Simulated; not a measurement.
# V_Mg in MgS (F-43m), charge 0

Wanted: the geometry of V_Mg at charge 0 in MgS (F-43m), and the states that it brings. We take a cell of 54 host atoms with 1 Mg taken out.

Method: plane-wave PAW DFT, r2SCAN; relaxation and single points of a defect supercell.

## (1) Set-up

The cell holds 53 atoms: 26 Mg and 27 S. Its edges and angles: a = 12.014 Å, b = 12.014 Å, c = 12.014 Å, α = 60.0°, β = 60.0°, γ = 60.0°. It derives from MgS (space group F-43m). Nearest the centre at fractional (0.333, 0.667, 0.667): S34 at 2.45 Å, S30 at 2.45 Å, S18 at 2.45 Å, S35 at 2.45 Å, Mg29 at 4.00 Å, Mg33 at 4.00 Å, Mg13 at 4.00 Å, Mg25 at 4.00 Å.

Coordinates:

```xyz
53
Lattice="0.0000 8.4952 8.4952 8.4952 0.0000 8.4952 8.4952 8.4952 0.0000" Properties=species:S:1:pos:R:3 pbc="T T T"
Mg    0.0000    0.0000    0.0000
S     1.4159    1.4159    1.4159
Mg    2.8317    2.8317    0.0000
S     4.2476    4.2476    1.4159
Mg    5.6634    5.6634    0.0000
S     7.0793    7.0793    1.4159
Mg    2.8317    0.0000    2.8317
S     4.2476    1.4159    4.2476
Mg    5.6634    2.8317    2.8317
S     7.0793    4.2476    4.2476
Mg    8.4952    5.6634    2.8317
S     9.9110    7.0793    4.2476
Mg    5.6634    0.0000    5.6634
S     7.0793    1.4159    7.0793
Mg    8.4952    2.8317    5.6634
S     9.9110    4.2476    7.0793
Mg   11.3269    5.6634    5.6634
S    12.7427    7.0793    7.0793
Mg    0.0000    2.8317    2.8317
S     1.4159    4.2476    4.2476
Mg    2.8317    5.6634    2.8317
S     4.2476    7.0793    4.2476
Mg    5.6634    8.4952    2.8317
S     7.0793    9.9110    4.2476
Mg    2.8317    2.8317    5.6634
S     4.2476    4.2476    7.0793
Mg    5.6634    5.6634    5.6634
S     7.0793    7.0793    7.0793
Mg    8.4952    8.4952    5.6634
S     9.9110    9.9110    7.0793
Mg    5.6634    2.8317    8.4952
S     7.0793    4.2476    9.9110
Mg    8.4952    5.6634    8.4952
S     9.9110    7.0793    9.9110
S    12.7427    9.9110    9.9110
Mg    0.0000    5.6634    5.6634
S     1.4159    7.0793    7.0793
Mg    2.8317    8.4952    5.6634
S     4.2476    9.9110    7.0793
Mg    5.6634   11.3269    5.6634
S     7.0793   12.7427    7.0793
Mg    2.8317    5.6634    8.4952
S     4.2476    7.0793    9.9110
Mg    5.6634    8.4952    8.4952
S     7.0793    9.9110    9.9110
Mg    8.4952   11.3269    8.4952
S     9.9110   12.7427    9.9110
Mg    5.6634    5.6634   11.3269
S     7.0793    7.0793   12.7427
Mg    8.4952    8.4952   11.3269
S     9.9110    9.9110   12.7427
Mg   11.3269   11.3269   11.3269
S    12.7427   12.7427   12.7427
```

Screening for the image-charge correction: ε∞ = 4.14, ε0 = 6.73, computed on the host (DFPT, PBEsol, on the r2SCAN cell), and a cell off the functional's own equilibrium shifts the ionic part.

The cell's shortest repeat is 12.0 Å.

Spin is on, and the cell's moment is fixed at 2 μB.

## (2) Relaxing the atoms, r2SCAN

Random displacements of about 0.05 Å break the site symmetry at the start, so that the relaxation can reach a distorted minimum if there is one. Forces are taken at one point at (¼, ¼, ¼). The moment is locked at 2 μB to get this spin state; other moments, where tried, are runs of their own.

q0_M2.relax/input.yaml

```yaml
crystal:
  lattice:
    - [0.0, 2.83172021, 2.83172021]
    - [2.83172021, 0.0, 2.83172021]
    - [2.83172021, 2.83172021, 0.0]
  atoms:
    - { symbol: Mg, position: [0.0, 0.0, 0.0] }
    - { symbol: S, position: [0.25, 0.25, 0.25] }
  supercell: [3, 3, 3]
  defects: [{ vacancy: 34 }]
basis:
  ecutwfc: 500
  xc_grid: 2
hamiltonian:
  xc: r2scan
  pseudopotentials: { kind: paw, paw: { folder: soft_1 } }
kpoints:
  mp_grid: { grid: [1, 1, 1], shift: [0.25, 0.25, 0.25] }
magnetization:
  spin_polarized: true
  initial_magnetization: 2
  spin_locking: { lock_magnetization: hard }
scf:
  occupations: { method: fixed }
  max_iter: 60
output:
  forces: true
  charged_corrections: { epsilon: 4.14, static_epsilon: 6.73 }
relax:
  f_tol: 0.02
  max_steps: 80
  random_displacement: { amplitude: 0.05, seed: 4851 }
checkpoint:
  write: "../q0_M2.relax.run"
  compress: false
  write_wavefunctions: true
  write_every: 100000
```

Command:

```bash
$ dft run input.yaml --threads 4 --pin off --max-ram 15073MiB --backend cpu --events-out ev --progress --plain --runs-dir out
```

Numbers of over 12 decimals in the logs are rounded to 6 here.

What it wrote:

```text
[... repeated set-up lines and file paths are left out, and long positions are rounded to six places ...]
Warning: This run holds its total moment fixed (magnetization.spin_locking.lock_magnetization: hard) and mixes its density by anderson or broyden (scf.mixing.algorithm, typed or taken by auto). [...]
Engine: dft, aarch64-unknown-linux-gnu
Pseudopotentials: kind: paw
Pseudopotential: Mg, paw, valence charge 10, recommended cutoff 500 eV (meta_gga), soft_1/Mg.paw
Pseudopotential: S, paw, valence charge 6, recommended cutoff 500 eV (meta_gga), soft_1/S.paw
Functional definition: r2SCAN
  parameter k0 = 0.174
  parameter k1 = 0.065
  parameter a1 = 4.9479
  exchange = r2scan_x(k0 = k0, k1 = k1, a1 = a1)
  correlation = r2scan_c
Crystal: 53 atoms, lattice volume = 1226.153 Å³
Basis set: ecut = 500 eV, 30923 PW (Γ), exchange–correlation on 180×180×180 points (8 copies of the dense FFT grid, shifted against one another)
Bands: 265, of which v1, the nominal top of the filled ones, is band 211 counted from 1 (210 counted from 0)
Symmetry: 1 space group operations
k-points: 1
Non-local potential: Mg, projectors of the file, l = 0: 3, l = 1: 2, l = 2: 1
Non-local potential: S, projectors of the file, l = 0: 2, l = 1: 2, l = 2: 1
PAW form: soft (Blöchl's): semilocal exchange-correlation on the pseudo side does not see the compensation charge
PAW frozen core: Mg, regenerated for the run's functional (the file was generated under x = pbe(κ = 0.804, μ = 0.219515), c = pbe(β = 0.066725))
PAW frozen core: S, regenerated for the run's functional (the file was generated under x = pbe(κ = 0.804, μ = 0.219515), c = pbe(β = 0.066725))
PAW one-centre angular grid: Mg, 302 points (default); XC on 224 Gauss nodes
PAW one-centre angular grid: S, 302 points (default); XC on 160 Gauss nodes
Initial density: superposition of atomic densities (chi_scale 0.1, normalization cell, long waves kept (reshape's long-wave potential 0.17 eV rms))
Starting moments: Σ|m| = 2 μB on 53 of 53 sites
Initial wavefunctions: pseudopotential atomic-orbital guess
Functional: x = r2scan, c = r2scan; τ floored in thin density (d = 2e-4 eV/Å³)
SCF iter   1: F=—  HF=-74621.900187 eV  |F-HF|=—  |Δ(HF+E_count)|=         —  Δρ=2.36e-2 (↑1.86e-2 ↓2.36e-2)  dr2=1.97e1  dr2_τ=1.16e-1  dr2_m=3.47e-1  M=2.000 μB ∫|m|=2.096 μB  β_m=1.20  ethr=3.10e-3  ⟨swp⟩=5.0  Hψ=1534  notcnv=0  defer=98
preconditioner: auto → Resta (q_TF=auto, 2.284 Å⁻¹)  ε∞=3.1  [insulator: Δε(μ)=0.087 eV  Ē_g=10.584 eV  n_scr=258 (ndim 8)  ℏωp=15.5 eV  f_vac=0.002  ε∞_Penn≈3.1]
spin=Collinear: Resta preconditioning applied to the charge; magnetization (m = ρ↑ − ρ↓) channel mixes plain (no charge-response kernel on spin).
SCF iter   2: F=—  HF=-74622.338181 eV  |F-HF|=—  |Δ(HF+E_count)|=   4.38e-1  Δρ=1.47e-2 (↑1.47e-2 ↓1.41e-2)  dr2=1.02e1  dr2_τ=3.09e-2  dr2_m=6.70e-3  M=2.000 μB ∫|m|=2.247 μB  β_m=1.20  ethr=3.10e-3  ⟨swp⟩=2.0  Hψ=696  notcnv=0  defer=102  κ⁻¹=1.0e0(r=1)
SCF iter   3: F=—  HF=-74623.834103 eV  |F-HF|=—  |Δ(HF+E_count)|=    1.50e0  Δρ=1.18e-2 (↑4.51e-3 ↓1.18e-2)  dr2=5.65e0  dr2_τ=4.13e-2  dr2_m=3.78e-1  M=2.000 μB ∫|m|=2.472 μB  β_m=1.20  ethr=2.42e-3  ⟨swp⟩=4.0  Hψ=932  notcnv=0  defer=102  κ⁻¹=7.6e-2(r=2)
SCF iter   4: F=—  HF=-74624.127513 eV  |F-HF|=—  |Δ(HF+E_count)|=   2.93e-1  Δρ=9.53e-3 (↑4.08e-3 ↓9.53e-3)  dr2=4.68e0  dr2_τ=1.94e-2  dr2_m=1.73e-1  M=2.000 μB ∫|m|=2.376 μB  β_m=1.20  ethr=1.34e-3  ⟨swp⟩=2.0  Hψ=583  notcnv=0  defer=102  κ⁻¹=5.3e-3(r=3)
SCF iter   5: F=—  HF=-74623.849463 eV  |F-HF|=—  |Δ(HF+E_count)|=   2.78e-1  Δρ=3.53e-3 (↑2.99e-3 ↓3.53e-3)  dr2=6.40e-1  dr2_τ=3.50e-3  dr2_m=2.44e-2  M=2.000 μB ∫|m|=2.247 μB  β_m=1.20  ethr=1.11e-3  ⟨swp⟩=2.5  Hψ=678  notcnv=0  defer=102  κ⁻¹=2.9e-3(r=4)
SCF iter   6: F=—  HF=-74624.038745 eV  |F-HF|=—  |Δ(HF+E_count)|=   1.89e-1  Δρ=6.18e-3 (↑1.97e-3 ↓6.18e-3)  dr2=1.36e0  dr2_τ=1.11e-2  dr2_m=1.16e-1  M=2.000 μB ∫|m|=2.273 μB  β_m=1.20  ethr=1.52e-4  ⟨swp⟩=3.0  Hψ=692  notcnv=0  defer=104  κ⁻¹=2.4e-3(r=5)
SCF iter   7: F=—  HF=-74624.162515 eV  |F-HF|=—  |Δ(HF+E_count)|=   1.24e-1  Δρ=5.82e-3 (↑1.57e-3 ↓5.82e-3)  dr2=1.47e0  dr2_τ=8.03e-3  dr2_m=8.40e-2  M=2.000 μB ∫|m|=2.263 μB  β_m=1.20  ethr=1.52e-4  ⟨swp⟩=2.0  Hψ=626  notcnv=0  defer=104  κ⁻¹=8.8e-4(r=6)
SCF iter   8: F=—  HF=-74624.153165 eV  |F-HF|=—  |Δ(HF+E_count)|=   9.35e-3  Δρ=6.31e-3 (↑1.26e-3 ↓6.31e-3)  dr2=1.58e0  dr2_τ=1.03e-2  dr2_m=1.14e-1  M=2.000 μB ∫|m|=2.270 μB  β_m=1.20  ethr=1.52e-4  ⟨swp⟩=3.0  Hψ=629  notcnv=0  defer=104  κ⁻¹=8.5e-4(r=7)
SCF iter   9: F=—  HF=-74624.144065 eV  |F-HF|=—  |Δ(HF+E_count)|=   9.10e-3  Δρ=5.46e-3 (↑9.69e-4 ↓5.46e-3)  dr2=1.25e0  dr2_τ=7.11e-3  dr2_m=7.96e-2  M=2.000 μB ∫|m|=2.256 μB  β_m=1.20  ethr=1.52e-4  ⟨swp⟩=2.5  Hψ=694  notcnv=0  defer=104  κ⁻¹=6.6e-4(r=8)
SCF iter  10: F=—  HF=-74624.068960 eV  |F-HF|=—  |Δ(HF+E_count)|=   7.51e-2  Δρ=2.92e-3 (↑7.11e-4 ↓2.92e-3)  dr2=3.56e-1  dr2_τ=1.95e-3  dr2_m=2.32e-2  M=2.000 μB ∫|m|=2.209 μB  β_m=1.20  ethr=1.52e-4  ⟨swp⟩=2.5  Hψ=605  notcnv=0  defer=104  κ⁻¹=4.8e-4(r=8)
SCF iter  11: F=—  HF=-74624.115086 eV  |F-HF|=—  |Δ(HF+E_count)|=   4.61e-2  Δρ=5.80e-3 (↑3.76e-4 ↓5.80e-3)  dr2=1.41e0  dr2_τ=7.16e-3  dr2_m=9.39e-2  M=2.000 μB ∫|m|=2.238 μB  β_m=1.20  ethr=8.44e-5  ⟨swp⟩=3.0  Hψ=668  notcnv=0  defer=104  κ⁻¹=1.0e-3(r=8)
SCF iter  12: F=—  HF=-74624.083237 eV  |F-HF|=—  |Δ(HF+E_count)|=   3.18e-2  Δρ=3.73e-3 (↑3.49e-4 ↓3.73e-3)  dr2=5.93e-1  dr2_τ=3.02e-3  dr2_m=3.79e-2  M=2.000 μB ∫|m|=2.221 μB  β_m=1.20  ethr=8.44e-5  ⟨swp⟩=2.0  Hψ=587  notcnv=0  defer=103  κ⁻¹=2.4e-4(r=8)
SCF iter  13: F=—  HF=-74624.087876 eV  |F-HF|=—  |Δ(HF+E_count)|=   4.64e-3  Δρ=3.43e-3 (↑3.02e-4 ↓3.43e-3)  dr2=4.69e-1  dr2_τ=2.57e-3  dr2_m=3.32e-2  M=2.000 μB ∫|m|=2.219 μB  β_m=1.20  ethr=8.44e-5  ⟨swp⟩=2.0  Hψ=435  notcnv=0  defer=100  κ⁻¹=2.2e-4(r=8)
SCF iter  14: F=—  HF=-74624.085026 eV  |F-HF|=—  |Δ(HF+E_count)|=   2.85e-3  Δρ=2.99e-3 (↑2.88e-4 ↓2.99e-3)  dr2=3.63e-1  dr2_τ=1.94e-3  dr2_m=2.49e-2  M=2.000 μB ∫|m|=2.214 μB  β_m=1.20  ethr=8.44e-5  ⟨swp⟩=1.0  Hψ=432  notcnv=0  defer=98  κ⁻¹=6.9e-5(r=8)
SCF iter  15: F=—  HF=-74624.080800 eV  |F-HF|=—  |Δ(HF+E_count)|=   4.23e-3  Δρ=1.68e-3 (↑2.12e-4 ↓1.68e-3)  dr2=1.12e-1  dr2_τ=5.88e-4  dr2_m=7.74e-3  M=2.000 μB ∫|m|=2.210 μB  β_m=1.20  ethr=8.44e-5  ⟨swp⟩=1.5  Hψ=434  notcnv=0  defer=98  κ⁻¹=4.4e-5(r=8)
SCF iter  16: F=—  HF=-74624.080963 eV  |F-HF|=—  |Δ(HF+E_count)|=   1.63e-4  Δρ=1.45e-3 (↑2.08e-4 ↓1.45e-3)  dr2=8.31e-2  dr2_τ=4.39e-4  dr2_m=5.74e-3  M=2.000 μB ∫|m|=2.210 μB  β_m=1.20  ethr=2.65e-5  ⟨swp⟩=1.5  Hψ=433  notcnv=0  defer=100  κ⁻¹=6.0e-6(r=8)
[...]
SCF iter  11: F=—  HF=-74624.653211 eV  |F-HF|=—  |Δ(HF+E_count)|=   1.24e-5  Δρ=2.65e-5 (↑1.60e-5 ↓2.65e-5)  dr2=3.27e-5  dr2_τ=1.42e-7  dr2_m=1.12e-6  M=2.000 μB ∫|m|=2.255 μB  β_m=1.20  ethr=3.51e-8  ⟨swp⟩=2.0  Hψ=621  notcnv=0  defer=98  κ⁻¹=5.0e-6(r=8)
SCF iter  12: F=—  HF=-74624.653761 eV  |F-HF|=—  |Δ(HF+E_count)|=   5.50e-4  Δρ=8.72e-6 (↑6.92e-6 ↓8.72e-6)  dr2=2.55e-6  dr2_τ=2.15e-8  dr2_m=1.49e-7  M=2.000 μB ∫|m|=2.255 μB  β_m=1.20  ethr=7.76e-9  ⟨swp⟩=2.0  Hψ=720  notcnv=0  defer=98  κ⁻¹=1.8e-5(r=8)
SCF iter  13: F=—  HF=-74624.653762 eV  |F-HF|=—  |Δ(HF+E_count)|=   1.05e-6  Δρ=7.09e-6 (↑4.24e-6 ↓7.09e-6)  dr2=2.26e-6  dr2_τ=1.60e-8  dr2_m=8.63e-8  M=2.000 μB ∫|m|=2.255 μB  β_m=1.20  ethr=6.05e-10  ⟨swp⟩=2.5  Hψ=642  notcnv=0  defer=98  κ⁻¹=1.8e-5(r=8)
SCF iter  14: F=—  HF=-74624.653762 eV  |F-HF|=—  |Δ(HF+E_count)|=   3.04e-7  Δρ=5.58e-6 (↑2.09e-6 ↓5.58e-6)  dr2=1.26e-6  dr2_τ=8.90e-9  dr2_m=8.79e-8  M=2.000 μB ∫|m|=2.255 μB  β_m=1.20  ethr=5.35e-10  ⟨swp⟩=2.0  Hψ=623  notcnv=0  defer=98  κ⁻¹=8.0e-6(r=8)
SCF iter  15: F=—  HF=-74624.653762 eV  |F-HF|=—  |Δ(HF+E_count)|=   5.47e-8  Δρ=2.08e-6 (↑9.86e-7 ↓2.08e-6)  dr2=1.72e-7  dr2_τ=1.39e-9  dr2_m=1.16e-8  M=2.000 μB ∫|m|=2.255 μB  β_m=1.20  ethr=2.99e-10  ⟨swp⟩=2.0  Hψ=623  notcnv=0  defer=98  κ⁻¹=5.0e-6(r=8)
SCF iter  16: F=-74624.653763 eV  HF=-74624.653763 eV  |F-HF|=1.00e-9  |Δ(HF+E_count)|=   1.72e-8  Δρ=8.20e-7 (↑5.95e-7 ↓8.20e-7)  dr2=2.55e-8  dr2_τ=1.50e-10  dr2_m=1.01e-9  M=2.000 μB ∫|m|=2.255 μB  ethr=2.37e-11  ⟨swp⟩=3.5  Hψ=1319  notcnv=0
SCF 11 converged in 16 iterations: F = -74624.653763 eV  dr2 = 2.55e-8
relax step  11: F+E_penalty+E_count = -74624.65376250 eV  Δ(F+E_penalty+E_count) = -1.056e-3 eV  max|allowed force component| = 1.134e-2 eV/Å  Δτ_max = 0.0520 Å  (16 SCF iters, accepted)
NSCF: frozen V_eff on 1 k-points
the band table was solved once a step of the walk had ended and its energy, with any forces and stress, was formed, with the checks that follow a solve (2598 applications of the Hamiltonian). They found nothing against the state; [...]
iter 1 solved again at ethr=6.03e-12 eV; its pass at ethr=3.10e-3 eV (dr2=2.54e-8 eV) is discarded
SCF iter   1: F=—  HF=-74624.653763 eV  |F-HF|=—  |Δ(HF+E_count)|=         —  Δρ=8.20e-7 (↑5.95e-7 ↓8.20e-7)  dr2=2.55e-8  dr2_τ=1.50e-10  dr2_m=1.01e-9  M=2.000 μB ∫|m|=2.255 μB  β_m=1.20  ethr=6.03e-12  ⟨swp⟩=1.0  Hψ=1472  notcnv=0
SCF iter   2: F=—  HF=-74624.653763 eV  |F-HF|=—  |Δ(HF+E_count)|=   5.25e-9  Δρ=9.22e-7 (↑4.80e-7 ↓9.22e-7)  dr2=4.90e-8  dr2_τ=1.08e-10  dr2_m=1.19e-9  M=2.000 μB ∫|m|=2.255 μB  β_m=1.20  ethr=6.03e-12  ⟨swp⟩=3.0  Hψ=1169  notcnv=0
SCF iter   3: F=—  HF=-74624.653763 eV  |F-HF|=—  |Δ(HF+E_count)|=   3.22e-8  Δρ=1.76e-6 (↑6.75e-7 ↓1.76e-6)  dr2=2.20e-7  dr2_τ=3.15e-10  dr2_m=4.96e-9  M=2.000 μB ∫|m|=2.255 μB  β_m=1.20  ethr=6.03e-12  ⟨swp⟩=4.0  Hψ=1253  notcnv=0
Mixer restart at iter 3: flushing history
SCF iter   4: F=-74624.653762 eV  HF=-74624.653762 eV  |F-HF|=6.18e-8  |Δ(HF+E_count)|=   4.15e-8  Δρ=7.97e-7 (↑7.97e-7 ↓6.58e-7)  dr2=7.69e-8  dr2_τ=1.39e-10  dr2_m=4.35e-10  M=2.000 μB ∫|m|=2.255 μB  ethr=6.03e-12  ⟨swp⟩=2.0  Hψ=1328  notcnv=0
at 1 of the mixer's solves, the last at iteration 2, it left a direction of its history that read negative out of its fit and stepped the other way along it
SCF 12 converged in 4 iterations: F = -74624.653762 eV  dr2 = 7.69e-8
NSCF: frozen V_eff on 1 k-points
the band table was solved once a step of the walk had ended and its energy, with any forces and stress, was formed, with the checks that follow a solve (1791 applications of the Hamiltonian). They found nothing against the state; [...]
SCF converged after 4 iterations
Stability not checked: this state was not tested for a lower state beside it, because the mixer in use, unlike msr1, does not test its closes by its own steps (another_mixer; see scf.mixing.algorithm and scf.lower_state_search)
Magnetization: 2.0000 μB (212.0000 up, 210.0000 down)
Absolute magnetization: 2.2518 μB (∫|ρ↑−ρ↓|, with the PAW one-centre terms)
Spin contamination: 0.0129 ħ² per cell (⟨S²⟩ above its minimum at these occupations)
Per-site moments (μB) at R_I (Å): [(-1.0310629844002946e-5, 1.009876), (2.230138430152889e-5, 1.009677), (1.3127202675090618e-5, 1.009723), [... 50 left out ...]
Free energy (F): -74624.653762 eV
Harris-Foulkes:  -74624.653762 eV  (|F-HF|=6.18e-8)
Internal energy: -74624.653762 eV  (E = F + TS)
E sigma→0 (E₀):  -74624.653762 eV
Fermi energy:    3.299857 (↑ 3.155610, ↓ 3.299857) eV
--- Per-component energies (eV) ---
  E_band       = -10170.752073
  E_kinetic    = 4699.766081
  E_local      = -52645.970919  (includes V_loc(G=0)·N_el)
  E_nonlocal   = 5995.528767
  E_hartree    = 18394.488895
  E_xc         = -2943.579737
  E_vxc        = -3376.005897  (∫ρ·V_xc dr)
  E_paw        = -24587.442026  (= ΣΔE_a)
  E_vpaw       = -1809.230685  (= ΣTr[D̂ρ^β])
  E_aug_tail   = -0.000522  (compensation charges beyond the density's cutoff)
  E_vtau       = 176.183186  (kinetic-family band-sum trace: ∫τ·v_τ [+ j·A + Jᵃ·Aᵃ] dr)
  E_ewald      = -23533.799189
  E_core_change = -3.645111  (= ΣΔE_core)
  E_smearing   = -0.000000  (= −TS)
  E_closure    = 0.000000  (closes the sum)
  Σ components = -74624.653762   (vs F -74624.653762, Δ=0.00e0)
--- Forces (eV/Å), atoms counted from 1 ---
  atom   1  Mg    -0.00149027     0.00182402    -0.00391289
  atom   2  S      0.00020974    -0.00070745     0.00161496
  [... 10 atoms left out ...]
  atom  13  Mg     0.00226293     0.00457239    -0.00037516
  [... 4 atoms left out ...]
  atom  18  S     -0.01090278    -0.00492577     0.00121566
  [... 4 atoms left out ...]
  atom  23  Mg    -0.00123337    -0.00670520     0.00144315
  [... 1 atom left out ...]
  atom  25  Mg     0.00476147     0.00091051    -0.00148623
  [... 4 atoms left out ...]
  atom  30  S     -0.00278820    -0.00745101     0.00338003
  atom  31  Mg    -0.00083134     0.00190154    -0.00533342
  [... 2 atoms left out ...]
  atom  34  S      0.00084646    -0.00352065    -0.00469977
  atom  35  S      0.00172008    -0.00276829     0.00304449
  [... 10 atoms left out ...]
  atom  46  Mg     0.00059543    -0.00153109     0.00000682
  [... 5 atoms left out ...]
  atom  52  Mg    -0.00542832     0.00210191     0.00090044
  [... 1 atom left out ...]
  max |Σ_I F_I| component: 2.49e-2 eV/Å
--- Band table (eV) ---
  k-point 0 ↑: bands = ["-73.9942", "-73.9528", "-73.9527", "-73.9508", [... 257 left out ...] "10.8187", "10.9522", "10.9810", "10.9822"]
  k-point 0 ↓: bands = ["-73.9946", "-73.9536", "-73.9535", "-73.9516", [... 257 left out ...] "10.8529", "10.9841", "11.0000", "11.0010"]
--- Relaxed structure (11 steps of the walk, 9 accepted, 0 SCFs on fresh bases) ---
  F+E_penalty+E_count = -74624.65376250 eV   max|allowed force component| = 1.134e-2 eV/Å
  atoms:
    - { symbol: Mg, position: [0.000369, 0.000588, 0.000751] }
    - { symbol: S, position: [0.083277, 0.084223, 0.084687] }
    [... 10 atoms left out ...]
    - { symbol: Mg, position: [0.001222, 0.665351, 0.005834] }
    [... 4 atoms left out ...]
    - { symbol: S, position: [0.058762, 0.757491, 0.758192] }
    [... 4 atoms left out ...]
    - { symbol: Mg, position: [0.336225, -0.012040, 0.670572] }
    [... 1 atom left out ...]
    - { symbol: Mg, position: [0.331216, 0.335312, 0.005946] }
    [... 4 atoms left out ...]
    - { symbol: S, position: [0.423603, 0.392579, 0.758253] }
    - { symbol: Mg, position: [0.336175, 0.670312, -0.011435] }
    [... 2 atoms left out ...]
    - { symbol: S, position: [0.423072, 0.757307, 0.394103] }
    - { symbol: S, position: [0.410934, 0.744734, 0.745454] }
    [... 10 atoms left out ...]
    - { symbol: Mg, position: [0.671408, 0.335180, 0.665771] }
    [... 5 atoms left out ...]
    - { symbol: Mg, position: [0.654092, 0.670264, 0.670514] }
    [... 1 atom left out ...]
```

The job ended after 14 min (4 threads of Arm Neoverse V2, shared host; peak memory 4.9 GiB; 57 min of CPU time).

Relaxation path:

```
step  energy less that of the first step (eV)  largest force component (eV/Å)
   1                                   0.0000                          0.6387
   2                                  -0.4701                          0.2383
   3                                  -0.5550                          0.1070
   4                                  -0.5620                          0.0704
   5                                  -0.5657                          0.0260
   6                                  -0.5678                          0.0241
   7                                  -0.5702                          0.0294
   8                                  -0.5700                          0.0450
   9                                  -0.5689                          0.0539
  10                                  -0.5716                          0.0157
  11                                  -0.5727                          0.0113
```

Relaxation steps 8, 9 were tried and not accepted.

The atoms that moved most (Å, from the sites as typed, ahead of the random displacement, the mean shift of all atoms taken out):

```
atom      dx      dy      dz  length
 S30  -0.140   0.130  -0.141   0.238
 S18   0.128  -0.138  -0.140   0.234
 S34  -0.135  -0.136   0.121   0.227
 S35  -0.089  -0.086  -0.088   0.152
Mg23  -0.075   0.059  -0.073   0.120
Mg31  -0.072  -0.072   0.060   0.118
Mg52   0.058  -0.073  -0.071   0.117
Mg29  -0.048  -0.034  -0.048   0.075
```

The largest force component ends at 0.0113 eV/Å, within the tolerance of 0.02 eV/Å. The energy fell by 0.57 eV, counted from the randomly displaced start.

Neighbours of the ideal centre at the end:

```
atom  distance (Å)
 S35         2.300
 S34         2.674
 S30         2.689
 S18         2.693
Mg52         3.899
Mg23         3.901
Mg31         3.907
Mg50         4.014
Mg21         4.021
Mg46         4.023
Mg25         4.029
 Mg5         4.029
Mg13         4.033
Mg33         4.067
Mg29         4.072
```

[end of part 1 of 2]

[Logs are printed without paths, hosts, clocks, repeated set-up lines and the standing remarks that a program may print on its own settings, such as how far it seeks lower states.]

[Hosts, paths, dates, database ids (printed as entryN), source tags and the programs' standing remarks are cut or masked in the printed files.]

[A defect's name tells the site on which it was built; relaxed atoms can leave that site.]

[For some hosts the program warned that the k-mesh of the response run may be too coarse for force constants and the static dielectric constant; such warnings are not shown here.]
